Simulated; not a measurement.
**GaSb (F-43m): phonons and vibrational spectra**

Task: relax GaSb (F-43m), then find its harmonic phonons.

Program: an electronic-structure code. Level of theory: DFT PBEsol, scalar-relativistic, plane waves, PAW; PAW set soft_1. Results are calculated unless marked as measured.

The database entry behind the starting cell differs from later determinations by our own check (about 0.4 % long), so it need not match the best structure at ambient conditions.

### Step 1. Starting point

The structure is cubic, space group F-43m (No. 216). The conventional cell has a = 6.118 Å, b = 6.118 Å, c = 6.118 Å, α = 90.00°, β = 90.00°, γ = 90.00°. Nearest to Ga lie 4 Sb at 2.65 Å. Nearest to Sb lie 4 Ga at 2.65 Å. Farther neighbours are not listed.

Coordinates:

```cif
data_structure
_symmetry_space_group_name_H-M 'F-43m'
_symmetry_Int_Tables_number 216
_cell_length_a 6.1180
_cell_length_b 6.1180
_cell_length_c 6.1180
_cell_angle_alpha 90.000
_cell_angle_beta 90.000
_cell_angle_gamma 90.000
_cell_volume 229.00
loop_
_atom_site_label
_atom_site_type_symbol
_atom_site_symmetry_multiplicity
_atom_site_Wyckoff_symbol
_atom_site_fract_x
_atom_site_fract_y
_atom_site_fract_z
_atom_site_occupancy
Ga1 Ga 4 a 0.00000 0.00000 0.00000 1
Sb1 Sb 4 d 0.25000 0.25000 0.75000 1
```

### Step 2. Bringing the structure to rest

The cell and atoms are relaxed, since residual forces and stress would shift the frequencies.

File input.yaml:

```yaml
crystal:
  lattice:
    - [0.0, 3.059, 3.059]
    - [3.059, 0.0, 3.059]
    - [3.059, 3.059, 0.0]
  atoms:
    - { symbol: Ga, position: [0.0, 0.0, 0.0] }
    - { symbol: Sb, position: [0.25, 0.25, 0.25] }
kpoints:
  mp_grid: { grid: [12, 12, 12] }
hamiltonian:
  xc: pbesol
  pseudopotentials: { kind: paw, paw: { folder: soft_1 }, xc_functional: pbe }
scf:
  occupations: { method: gaussian, width: 0.1 }
output:
  forces: true
  stress: true
  eigenvalues: true
  write_density: true
  write_potential: true
  elf: true
  volumetric_format: npy
relax:
  adjacent_minimum: "off"
  f_tol: 0.005
  max_steps: 80
  cell: { stress_tol: 0.05 }
```

Run with:

```sh
> dft run input.yaml --threads 4 --pin off --max-ram 10240MiB --backend cpu --events-out ev --progress --plain --runs-dir out
```

Numbers of over 12 decimals in the logs are rounded to 6 here.

What it wrote:

```text
Engine: dft, aarch64-unknown-linux-gnu
Pseudopotentials: kind: paw
Pseudopotential: Ga, paw, valence charge 13, recommended cutoff 420 eV (normal), soft_1/Ga.paw
Pseudopotential: Sb, paw, valence charge 15, recommended cutoff 420 eV (normal), soft_1/Sb.paw
Functional definition: PBEsol
  exchange = pbesol_x
  correlation = pbesol_c
Crystal: 2 atoms, lattice volume = 57.249 Å³
Basis set: ecut = 420 eV, 1139 PW (Γ), exchange–correlation on 60×60×60 points (8 copies of the dense FFT grid, shifted against one another)
Bands: 18, of which v1, the nominal top of the filled ones, is band 14 counted from 1 (13 counted from 0)
Symmetry: 24 space group operations
Space group: F-43m (ITA 216), of the structure as read, at distance tolerance 3.9e-5 Å
k-points: 72 of 1728 (time reversal used)
Non-local potential: Ga, projectors of the file, l = 0: 2, l = 1: 2, l = 2: 3, l = 3: 1
Non-local potential: Sb, projectors of the file, l = 0: 2, l = 1: 2, l = 2: 2, l = 3: 1
PAW form: soft (Blöchl's): semilocal exchange-correlation on the pseudo side does not see the compensation charge
PAW frozen core: Ga, regenerated for the run's functional, and the local potential with it (the file was generated under x = pbe(κ = 0.804, μ = 0.219515), c = pbe(β = 0.066725))
PAW frozen core: Sb, regenerated for the run's functional, and the local potential with it (the file was generated under x = pbe(κ = 0.804, μ = 0.219515), c = pbe(β = 0.066725))
PAW one-centre angular grid: Ga, 590 points (default); XC on 64 Gauss nodes
PAW one-centre angular grid: Sb, 590 points (default); XC on 64 Gauss nodes
Initial density: superposition of atomic densities (chi_scale 0.1, normalization cell, long waves kept (reshape's long-wave potential 0.00 eV rms))
Initial wavefunctions: pseudopotential atomic-orbital guess
Functional: x = pbesol(κ = 0.804, μ = 0.123457), c = pbesol(β = 0.046)
SCF iter   1: F=—  HF=-10151.700735 eV  |F-HF|=—  |Δ(HF+E_count)|=         —  Δρ=3.16e-2  dr2=4.08e-1  ethr=3.10e-3  ⟨swp⟩=6.0  Hψ=7001  notcnv=0
preconditioner: auto → none  [insulator: Δε(μ)=0.354 eV  Ē_g=14.716 eV  σ=0.100 eV  W_gap=0.75  n_scr=14 (ndim 8)  ℏωp=20.8 eV  f_vac=0.007  D(μ)=0.03/eV (n_scr^D=0)  ε∞_Penn≈3.0]
SCF iter   2: F=—  HF=-10151.624595 eV  |F-HF|=—  |Δ(HF+E_count)|=   7.61e-2  Δρ=1.44e-2  dr2=6.92e-2  ethr=1.46e-3  ⟨swp⟩=2.1  Hψ=2165  notcnv=0
SCF iter   3: F=—  HF=-10151.622915 eV  |F-HF|=—  |Δ(HF+E_count)|=   1.68e-3  Δρ=5.02e-3  dr2=1.39e-2  ethr=2.47e-4  ⟨swp⟩=2.0  Hψ=2232  notcnv=0
SCF iter   4: F=—  HF=-10151.616722 eV  |F-HF|=—  |Δ(HF+E_count)|=   6.19e-3  Δρ=8.00e-4  dr2=2.05e-4  ethr=4.95e-5  ⟨swp⟩=2.0  Hψ=2226  notcnv=0
SCF iter   5: F=—  HF=-10151.616700 eV  |F-HF|=—  |Δ(HF+E_count)|=   2.25e-5  Δρ=3.67e-4  dr2=2.71e-5  ethr=7.32e-7  ⟨swp⟩=2.0  Hψ=1945  notcnv=0
SCF iter   6: F=—  HF=-10151.616705 eV  |F-HF|=—  |Δ(HF+E_count)|=   5.85e-6  Δρ=3.03e-5  dr2=4.05e-7  ethr=9.69e-8  ⟨swp⟩=2.0  Hψ=2235  notcnv=0
SCF iter   7: F=-10151.616705 eV  HF=-10151.616705 eV  |F-HF|=1.71e-8  |Δ(HF+E_count)|=   8.55e-8  Δρ=6.22e-6  dr2=1.86e-8  ethr=3.57e-10  ⟨swp⟩=11.0  Hψ=10751  notcnv=0
SCF 1 converged in 7 iterations: F = -10151.616705 eV  dr2 = 1.86e-8
  greatest PAW one-centre occupation: 0.996 electrons in one spin orbital (limit 2), on the Sb atom at site 1 (counted from 0), in its partial waves of l = 2
relax step   1: F+E_penalty+E_count = -10151.61670530 eV  Δ(F+E_penalty+E_count) = +0.000e0 eV  max|allowed force component| = 8.323e-17 eV/Å  Δτ_max = 0.0000 Å  P = -0.157 GPa  Ω = 57.249 Å³  (7 SCF iters, dr2 threshold 1.00e-7 eV, accepted)
Crystal: 2 atoms, lattice volume = 57.018 Å³
Initial density: handed on by an earlier stage of this run
Initial wavefunctions: those handed on with the density
iter 1 solved again at ethr=7.27e-8 eV; its pass at ethr=3.10e-3 eV (dr2=2.04e-5 eV) is discarded
SCF iter   1: F=—  HF=-10151.616811 eV  |F-HF|=—  |Δ(HF+E_count)|=         —  Δρ=1.45e-4  dr2=1.39e-5  ethr=7.27e-8  ⟨swp⟩=3.4  Hψ=8216  notcnv=0
preconditioner: auto → none  [insulator: Δε(μ)=0.348 eV  Ē_g=14.546 eV  σ=0.100 eV  W_gap=0.75  n_scr=14 (ndim 8)  ℏωp=20.9 eV  f_vac=0.077  D(μ)=0.03/eV (n_scr^D=0)  ε∞_Penn≈3.1]
SCF iter   2: F=—  HF=-10151.616812 eV  |F-HF|=—  |Δ(HF+E_count)|=   1.82e-7  Δρ=6.41e-5  dr2=2.19e-6  ethr=4.95e-8  ⟨swp⟩=2.0  Hψ=1840  notcnv=0
SCF iter   3: F=—  HF=-10151.616812 eV  |F-HF|=—  |Δ(HF+E_count)|=   8.60e-7  Δρ=2.97e-5  dr2=4.76e-7  ethr=7.83e-9  ⟨swp⟩=2.0  Hψ=1945  notcnv=0
SCF iter   4: F=-10151.616812 eV  HF=-10151.616812 eV  |F-HF|=7.13e-9  |Δ(HF+E_count)|=   2.19e-7  Δρ=5.71e-6  dr2=1.13e-8  ethr=2.19e-10  ⟨swp⟩=7.1  Hψ=8976  notcnv=0
SCF 2 converged in 4 iterations: F = -10151.616812 eV  dr2 = 1.13e-8
relax step   2: F+E_penalty+E_count = -10151.61681216 eV  Δ(F+E_penalty+E_count) = -1.069e-4 eV  max|allowed force component| = 1.639e-17 eV/Å  Δτ_max = 0.0000 Å  P = +0.049 GPa  Ω = 57.018 Å³  energy of the carried Pulay correction = +2.864e-5 eV  (4 SCF iters, dr2 threshold 6.14e-8 eV, accepted)
Initial wavefunctions: pseudopotential atomic-orbital guess (no wavefunctions were taken with the density)
iter 1 solved again at ethr=4.19e-7 eV; its pass at ethr=3.10e-3 eV (dr2=1.17e-4 eV) is discarded
SCF iter   1: F=—  HF=-10151.616782 eV  |F-HF|=—  |Δ(HF+E_count)|=         —  Δρ=6.87e-6  dr2=1.59e-8  ethr=4.19e-7  ⟨swp⟩=3.0  Hψ=10419  notcnv=0
eigensolver tolerance schedule: the retry pair's looser diagonalisation over-reported the residual by 7372.84 of it (diagonalisation noise at 282.49 of the residual, at the tolerance the schedule requests for it); recorded, not acted on — ethr = c·dr2/N_el stays at c = 1.0e-1
preconditioner: auto → none  [insulator: Δε(μ)=0.348 eV  Ē_g=14.544 eV  σ=0.100 eV  W_gap=0.75  n_scr=14 (ndim 8)  ℏωp=20.9 eV  f_vac=0.077  D(μ)=0.03/eV (n_scr^D=0)  ε∞_Penn≈3.1]
SCF iter   2: F=—  HF=-10151.616781 eV  |F-HF|=—  |Δ(HF+E_count)|=   1.19e-6  Δρ=4.94e-6  dr2=6.74e-9  ethr=5.68e-11  ⟨swp⟩=3.0  Hψ=2833  notcnv=0
SCF iter   3: F=—  HF=-10151.616781 eV  |F-HF|=—  |Δ(HF+E_count)|=   3.76e-9  Δρ=1.47e-6  dr2=9.41e-10  ethr=2.41e-11  ⟨swp⟩=2.1  Hψ=2071  notcnv=0
SCF iter   4: F=—  HF=-10151.616781 eV  |F-HF|=—  |Δ(HF+E_count)|=  8.44e-10  Δρ=3.83e-7  dr2=1.08e-10  ethr=3.36e-12  ⟨swp⟩=2.0  Hψ=1945  notcnv=0
SCF iter   5: F=-10151.616781 eV  HF=-10151.616781 eV  |F-HF|=0.00e0  |Δ(HF+E_count)|=  2.55e-11  Δρ=1.77e-7  dr2=1.40e-11  ethr=1.00e-12  ⟨swp⟩=4.1  Hψ=6554  notcnv=0
SCF 3 converged in 5 iterations: F = -10151.616781 eV  dr2 = 1.40e-11
relax step   3: F+E_penalty+E_count = -10151.61678082 eV  Δ(F+E_penalty+E_count) = +3.134e-5 eV  max|allowed force component| = 3.504e-17 eV/Å  Δτ_max = 0.0000 Å  P = +0.049 GPa  Ω = 57.018 Å³  stress off target by 4.94e-2 GPa  SCF on the basis re-selected at this cell (its energy is not comparable with the rows above)  (5 SCF iters)
basis re-selected at this cell: Δ(F+E_penalty+E_count) = +3.134e-5 eV, ΔP = -0.000 GPa vs the last step (what re-selecting the basis moved, of the pressure what is left beyond the Pulay correction that the steps carried, after the strain that the cell walked since its last selection, with what the two solves' SCF thresholds leave and, on support functions, any second-order correction that the steps lacked; it is no m [...]
SCF converged after 5 iterations
Free energy (F): -10151.616781 eV
Harris-Foulkes:  -10151.616781 eV  (|F-HF|=0.00e0)
Internal energy: -10151.616653 eV  (E = F + TS)
E sigma→0 (E₀):  -10151.616717 eV
Entropy (-TS):   -0.000127 eV (-0.064 meV/atom)
Fermi energy:    7.787809 eV
--- Per-component energies (eV) ---
  E_band       = -260.130712
  E_kinetic    = 275.775138
  E_local      = -3376.131394  (includes V_loc(G=0)·N_el)
  E_nonlocal   = 299.710278
  E_hartree    = 1726.302225
  E_xc         = -160.392773
  E_vxc        = -146.093303  (∫ρ·V_xc dr)
  E_paw        = -6420.789942  (= ΣΔE_a)
  E_vpaw       = -765.995718  (= ΣTr[D̂ρ^β])
  E_aug_tail   = -0.000075  (compensation charges beyond the density's cutoff)
  E_ewald      = -2497.284943
  E_core_change = 1.194834  (= ΣΔE_core)
  E_smearing   = -0.000127  (= −TS)
  E_closure    = 0.000000  (closes the sum)
  Σ components = -10151.616781   (vs F -10151.616781, Δ=0.00e0)
--- Forces (eV/Å), atoms counted from 1 ---
  atom   1  Ga     0.00000000     0.00000000     0.00000000
  atom   2  Sb    -0.00000000    -0.00000000     0.00000000
  max |Σ_I F_I| component: 5.95e-17 eV/Å
--- Stress (GPa, compression-positive) ---
        0.049353       0.000000       0.000000
       -0.000000       0.049353       0.000000
        0.000000       0.000000       0.049353
  P = ⅓ Tr σ = 0.0494 GPa (0.494 kbar)
--- Band table (eV; the first three rows and the last of 72) ---
  k-point 0: bands = [... 10 lower, -3.8019, 7.7295, 7.7295, 7.7295, 7.7410, 10.4990, 10.4990, 10.4990]
  k-point 1: bands = [... 10 lower, -3.7299, 6.4086, 7.6050, 7.6050, 8.6140, 10.6700, 10.6700, 10.7464]
  k-point 2: bands = [... 10 lower, -3.5181, 5.0066, 7.3241, 7.3241, 8.7159, 11.0444, 11.0444, 11.6496]
  k-point 71: bands = [... 10 lower, -1.2935, 1.0391, 4.3418, 4.5637, 11.4090, 11.9846, 12.1152, 12.4390]
--- Relaxed structure (2 steps of the walk, 2 accepted, 1 SCFs on fresh bases) ---
  F+E_penalty+E_count = -10151.61678082 eV   max|allowed force component| = 3.504e-17 eV/Å   (the final SCF, on the basis selected at the relaxed cell)
  cell:  # Å, volume = 57.0179 Å³
    - [0, 3.054877, 3.054877]
    - [3.054877, 0, 3.054877]
    - [3.054877, 3.054877, 0]
  atoms:
    - { symbol: Ga, position: [0, 0, 0] }
    - { symbol: Sb, position: [0.25, 0.25, 0.25] }
```

It took 6.7 s on 4 threads of Arm Neoverse V1, shared host; peak memory 0.44 GiB.

Step by step:

| step | energy less that of the first step (eV) | largest force component (eV/Å) | pressure (GPa) | volume (Å³) |
| --- | --- | --- | --- | --- |
| 1 | 0.0000 | 0.0000 | -0.16 | 57.25 |
| 2 | -0.0001 | 0.0000 | 0.05 | 57.02 |
| 3* | -0.0001 | 0.0000 | 0.05 | 57.02 |

Relaxation steps marked * repeat the geometry before them on a plane-wave basis chosen anew for their cell, so energy and pressure can jump there.

Forces are held to the 24 operations that the run works with; a distortion that breaks them can't arise in this run.

| conventional cell, symmetrised | before | after | change |
| --- | --- | --- | --- |
| a (Å) | 6.118 | 6.110 | -0.1 % |
| b (Å) | 6.118 | 6.110 | -0.1 % |
| c (Å) | 6.118 | 6.110 | -0.1 % |
| volume (Å³/atom) | 28.62 | 28.51 | -0.4 % |

The relaxed structure:

```xyz
2
Lattice="0.0000 3.0549 3.0549 3.0549 0.0000 3.0549 3.0549 3.0549 0.0000" Properties=species:S:1:pos:R:3 pbc="T T T"
Ga    0.0000    0.0000    0.0000
Sb    1.5274    1.5274    1.5274
```

This step gave:

| Property | Result |
| --- | --- |
| pressure | 0.04935 GPa |
| volume per atom | 28.51 Å³ |
| gap on the k-mesh | 0 eV |

ELF in the ac plane of a cell with a along [110], b along [-110] and c along [001] of the cube at fractional y = 0.500, with atoms of Ga and Sb within 0.2 Å of it. It is the smooth field of the valence electrons, not physical close to the nuclei.

Ten even steps from '_' (0.01) to '@' (0.64), each cell a mean:
```
----..____________..::------..____________..::--
..______________________..______________________
__________......__________________......________
______..::----::..____________..::----::..______
____..::========--..________..::========--..____
____::--==========--..______::--==========--..__
::::====--....::====--::::::====--....::====--::
******==::__....--++**********==::__....--++****
##%%@@**--____..==%%@@%%##%%@@**--____..==%%@@%%
++**@@@@++--::==##@@%%++++**@@@@++--::==##@@%%++
..--##@@%%++==**@@%%++::..--##@@%%++==**@@%%++::
__..++%%%%++==##@@**--____..++%%%%++==##@@**--__
__::++##**--::++##**--..__::++##**--::++##**--..
--==****==..__::****++----==****==..__::****++--
**####++::____..==**##****####++::____..==**##**
##**++::________..--**####**++::________..--**##
```
Columns run along a (8.6 Å), rows up along c (6.1 Å), edges of the conventional cell, whose origin can differ from the input's. Atoms in or near the plane, at fractional coordinates: Ga at (0.75, 0.50), Ga at (0.25, 0.50), Sb at (0.50, 0.25), Sb at (0.00, 0.25).

Valence density in the ac plane of a cell with a along [110], b along [-110] and c along [001] of the cube at fractional y = 0.500, with atoms of Ga and Sb within 0.2 Å of it. It is the smooth field of the valence electrons, not physical close to the nuclei.

Ten steps, logarithmic in the rise over the least value, from '0' (0 e/Å³) to '9' (33 e/Å³), each cell a mean:
```
000000000000000000000000
000000000000000000000000
000000000000000000000000
000000000000000000000000
000000000000000000000000
000011210000000011210000
000125631000000125631000
000148962100000148962100
111137852111111137852111
321123321122321123321122
642111111235642111111235
863100001257863100001257
763100000247763100000247
431000000124431000000124
110000000011110000000011
000000000000000000000000
```
Columns run along a (8.6 Å), rows up along c (6.1 Å), edges of the conventional cell, whose origin can differ from the input's. Atoms in or near the plane, at fractional coordinates: Ga at (0.75, 0.50), Ga at (0.25, 0.50), Sb at (0.50, 0.25), Sb at (0.00, 0.25).

Electrostatic potential energy in the ac plane of a cell with a along [110], b along [-110] and c along [001] of the cube at fractional y = 0.500, with atoms of Ga and Sb within 0.2 Å of it. With pseudopotentials it is smooth inside the atoms' cores, unlike the true potential.

Ten even steps from '_' (-32 eV) to '@' (24 eV), each cell a mean:
```
################################################
################################################
################################################
################################################
##########****####################****##########
########**++++++**##############**++++++**######
######**++%%%%**++**##########**++%%%%**++**####
######++##@@@@@@++**##########++##@@@@@@++**####
******++**@@@@%%++************++**@@@@%%++******
::--++**++**##++++**==::::--++**++**##++++**==::
____--******++****++..______--******++****++..__
____::++########**--________::++########**--____
____::**########**==________::**########**==____
__..==**##########++::____..==**##########++::__
==++**##############**====++**##############**==
################################################
```
Columns run along a (8.6 Å; values clipped at the 3rd and 97th percentile), rows up along c (6.1 Å), edges of the conventional cell, whose origin can differ from the input's. Atoms in or near the plane, at fractional coordinates: Ga at (0.75, 0.50), Ga at (0.25, 0.50), Sb at (0.50, 0.25), Sb at (0.00, 0.25).

In this step the volume went from 28.62 to 28.51 Å³/atom.

### Step 3. Relaxing to small forces for the phonons

Phonons need a cell at rest on their own settings, so the relaxation is repeated with tight tolerances on forces and stress, using the mesh and the filling of the phonon run that follows.

input.yaml, the sections that differ from step 2:

```yaml
crystal:
  lattice:
    - [0.0, 3.0548771235, 3.0548771235]
    - [3.0548771235, 0.0, 3.0548771235]
    - [3.0548771235, 3.0548771235, 0.0]
  atoms:
    - { symbol: Ga, position: [0.0, 0.0, 0.0] }
    - { symbol: Sb, position: [0.25, 0.25, 0.25] }
scf:
  occupations: { method: methfessel_paxton, width: 0.2 }
output:
  forces: true
  stress: true
  eigenvalues: true
relax:
  adjacent_minimum: "off"
  f_tol: 0.001
  max_steps: 60
  cell: { stress_tol: 0.01 }
# kpoints, hamiltonian: as in step 2
```

What it wrote:

```text
[...]
Crystal: 2 atoms, lattice volume = 57.018 Å³
Basis set: ecut = 420 eV, 1139 PW (Γ), exchange–correlation on 60×60×60 points (8 copies of the dense FFT grid, shifted against one another)
Bands: 18, of which v1, the nominal top of the filled ones, is band 14 counted from 1 (13 counted from 0)
Symmetry: 24 space group operations
[...]
k-points: 72 of 1728 (time reversal used)
[...]
k-point 71: bands = [... 10 lower, -1.3025, 1.0313, 4.3344, 4.5562, 11.3944, 11.9728, 12.1016, 12.4276]
--- Relaxed structure (3 steps of the walk, 3 accepted, 1 SCFs on fresh bases) ---
[...]
cell:  # Å, volume = 57.0678 Å³
    - [0, 3.055768, 3.055768]
    - [3.055768, 0, 3.055768]
    - [3.055768, 3.055768, 0]
  atoms:
    - { symbol: Ga, position: [0, 0, 0] }
    - { symbol: Sb, position: [0.250000, 0.250000, 0.250000] }
[key lines of the parts left out:]
SCF converged after 6 iterations
Free energy (F): -10151.616557 eV
Fermi energy:    7.765759 eV
P = ⅓ Tr σ = -0.0001 GPa (-0.001 kbar)
```

Run time: 7.8 s. Hardware: 4 threads; peak memory 0.44 GiB.

Little changed from the start: no atom moved by 0.005 Å and no cell edge by 0.1 %.

This step gave:

```yaml
pressure: -8.70e-5 GPa
volume_per_atom: 28.53 Å³
```

The forces vanish by symmetry and the pressure is 0.000 GPa, within the tolerances set. The cell now holds 28.53 Å³/atom.

(Continued in part 2 of 3.)

[Logs are printed without paths, hosts, clocks, repeated set-up lines and the standing remarks that a program may print on its own settings, such as how far it seeks lower states.]

[Hosts, paths, dates, database ids (printed as entryN), source tags and the programs' standing remarks are cut or masked in the printed files.]
